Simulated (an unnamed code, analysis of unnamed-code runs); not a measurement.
# Migration in CsBr (Pm-3m): Br_i by the interstitialcy path, charge −1, part 2 of 3

How high is the barrier when Br changes place in CsBr (Pm-3m)? The case: Br_i by the interstitialcy path, charge −1, in a cell of 54 host atoms with 1 Br put in.

unnamed code; plane-wave PAW DFT, PBEsol; nudged elastic band between two relaxed defect structures at fixed charge in a uniform background; PAW set soft_1.

So far: Set-up; Relaxation of the start point, charge −1.

**3. Relaxation of the end point, charge −1**

Level of this step: plane-wave PAW DFT, PBEsol; relaxation of all atoms of a defect supercell at fixed charge in a uniform background; PAW set soft_1 (unnamed code).

The end point is relaxed in the same cell and settings, so that the two energies compare. Atoms more than 3.2 Å from the middle of the hop start where the first relaxation left them, the nearer ones on or close to their ideal places, with small random displacements.

qm1.end/input.yaml reads:

```yaml
crystal:
  lattice:
    - [12.72793179, 0.0, 0.0]
    - [0.0, 12.72793179, 0.0]
    - [0.0, 0.0, 12.72793179]
  atoms:
    - { symbol: Cs, position: [0.01134309, -0.01081434, 0.01543056] }
    - { symbol: Br, position: [0.16731757, 0.16665703, 0.17668494] }
[... 2 atom lines left out ...]
    - { symbol: Cs, position: [-0.00455603, 0.00658371, 0.67703251] }
[... 5 atom lines left out ...]
    - { symbol: Cs, position: [-0.0045725, 0.3267959, 0.67694999] }
[... 12 atom lines left out ...]
    - { symbol: Br, position: [0.44445033, 0.16683992, 0.87856149] }
[... 12 atom lines left out ...]
    - { symbol: Cs, position: [0.66742526, 0.0107336, -0.0198366] }
[... 2 atom lines left out ...]
    - { symbol: Br, position: [0.83556038, 0.16660944, 0.4931998] }
    - { symbol: Cs, position: [0.66666667, 0.0, 0.66666667] }
    - { symbol: Br, position: [1.0, 0.1667, 0.9167] }
    - { symbol: Cs, position: [0.66742531, 0.32256757, -0.01995574] }
[... 3 atom lines left out ...]
    - { symbol: Cs, position: [0.66666667, 0.33333333, 0.66666667] }
    - { symbol: Br, position: [0.83366066, 0.50419123, 0.82813308] }
[... 5 atom lines left out ...]
    - { symbol: Br, position: [0.83365814, 0.82915876, 0.8281079] }
    - { symbol: Br, position: [0.833333, 0.166667, 0.833333] }
total_charge: -1
basis:
  ecutwfc: 420
  xc_grid: 2
hamiltonian:
  xc: pbesol
  pseudopotentials: { kind: paw, paw: { folder: soft_1 }, xc_functional: pbe }
kpoints:
  mp_grid: { grid: [1, 1, 1], shift: [0.25, 0.25, 0.25] }
scf:
  occupations: { method: fixed }
  max_iter: 120
output:
  forces: true
relax:
  f_tol: 0.02
  max_steps: 70
  random_displacement: { amplitude: 0.01, seed: 5515 }
```

Launch:

```bash
$ dft run input.yaml --threads 4 --pin off --max-ram 8478MiB --backend cpu --events-out ev --progress --plain --runs-dir out
```

Numbers of over 12 decimals in the logs are rounded to 6 here.

What it wrote:

```text
[...]
Crystal: 55 atoms, lattice volume = 2061.928 Å³
Basis set: ecut = 420 eV, 40339 PW (Γ), exchange–correlation on 180×180×180 points (8 copies of the dense FFT grid, shifted against one another)
Bands: 275, of which v1, the nominal top of the filled ones, is band 220 counted from 1 (219 counted from 0)
Symmetry: 1 space group operations
k-points: 1
[...]
SCF iter   1: F=—  HF=-227540.362309 eV  |F-HF|=—  |Δ(HF+E_count)|=         —  Δρ=3.18e-2  dr2=5.75e1  ethr=3.10e-3  ⟨swp⟩=18.0  Hψ=1562  notcnv=0  defer=51
[...]
SCF iter   8: F=-227524.302980 eV  HF=-227524.302980 eV  |F-HF|=1.49e-7  |Δ(HF+E_count)|=   6.59e-6  Δρ=5.18e-6  dr2=1.36e-6  ethr=2.27e-9  ⟨swp⟩=7.0  Hψ=917  notcnv=0
SCF 1 converged in 8 iterations: F = -227524.302980 eV  dr2 = 1.36e-6
[...]
max |Σ_I F_I| component: 7.00e-6 eV/Å
--- Relaxed structure (13 steps of the walk, 13 accepted, 0 SCFs on fresh bases) ---
  F+E_penalty+E_count = -227531.33749394 eV   max|allowed force component| = 3.474e-3 eV/Å
  atoms:
    - { symbol: Cs, position: [0.026911, -0.027699, 0.026933] }
    - { symbol: Br, position: [0.174833, 0.166687, 0.174431] }
    [... 2 atoms left out ...]
    - { symbol: Cs, position: [-0.016276, 0.013612, 0.687815] }
    [... 5 atoms left out ...]
    - { symbol: Cs, position: [-0.016343, 0.319759, 0.687750] }
    [... 12 atoms left out ...]
    - { symbol: Br, position: [0.486074, 0.166692, 0.838523] }
    [... 12 atoms left out ...]
    - { symbol: Cs, position: [0.688087, 0.013701, -0.016698] }
    [... 2 atoms left out ...]
    - { symbol: Br, position: [0.839030, 0.166712, 0.485612] }
    - { symbol: Cs, position: [0.644575, -0.027378, 0.644469] }
    - { symbol: Br, position: [0.921915, 0.166670, 0.921085] }
    - { symbol: Cs, position: [0.688010, 0.319668, -0.016786] }
    [... 3 atoms left out ...]
    - { symbol: Cs, position: [0.644517, 0.360724, 0.644360] }
    [... 7 atoms left out ...]
    - { symbol: Br, position: [0.750551, 0.166695, 0.750069] }
[key lines of the parts left out:]
SCF converged after 2 iterations
Free energy (F): -227531.337494 eV
Fermi energy:    4.798483 eV
```

It took 6.8 min on 4 threads of Arm Neoverse N1, shared host; peak memory 2.8 GiB; 27 min of CPU time.

The steps of the relaxation:

```
step  energy less that of the first step (eV)  largest force component (eV/Å)
   1                                   0.0000                          6.2731
   2                                  -3.0484                          3.8287
   3                                  -4.7612                          2.2293
   4                                  -5.8104                          1.1858
   5                                  -6.4489                          0.5371
   6                                  -6.8216                          0.1373
   7                                  -6.9494                          0.0524
   8                                  -6.9805                          0.0488
   9                                  -7.0064                          0.0456
  10                                  -7.0229                          0.0603
  11                                  -7.0311                          0.0413
  12                                  -7.0345                          0.0035
  13                                  -7.0345                          0.0035
```

The atoms that moved most (Å, from the sites as typed, ahead of the random displacement):

```
atom      dx      dy      dz  length
Br55  -1.053   0.000  -1.060   1.494
Br42  -0.993   0.000   0.055   0.994
Br24   0.531  -0.002  -0.510   0.736
Cs47  -0.281   0.349  -0.284   0.530
Cs41  -0.280  -0.349  -0.283   0.529
Cs25   0.249  -0.145  -0.168   0.333
Cs19   0.249   0.143  -0.167   0.332
 Cs1   0.199  -0.215   0.146   0.327
```

Neighbours of Br55 at the end:

```
atom  distance (Å)
Br42         3.081
Cs41         3.119
Cs47         3.119
Br40         3.549
Br24         3.550
Cs11         3.637
Cs43         3.637
 Cs5         3.638
Cs37         3.638
```

Among the bonds that opened: Br42–Br6 2.39 to 3.55 Å.

This step gave:

```yaml
free_energy: -227531.3375 eV
r_m_s_move_of_the_farther_half_of_the_atoms: 0.1052 Å
largest_move_from_the_ideal_geometry_of_this_structure_a_common_shift_of_the_far_atoms_taken_out: 1.537 Å
```

The relaxation gained 7.035 eV and ended with a largest force component of 0.0035 eV/Å. The end lies 0.094 eV below the start.

(Part 2 of 3 ends here.)

[Logs are printed without paths, hosts, clocks, repeated set-up lines and the standing remarks that a program may print on its own settings, such as how far it seeks lower states.]

[Hosts, paths, dates, database ids (printed as entryN), source tags and the programs' standing remarks are cut or masked in the printed files.]
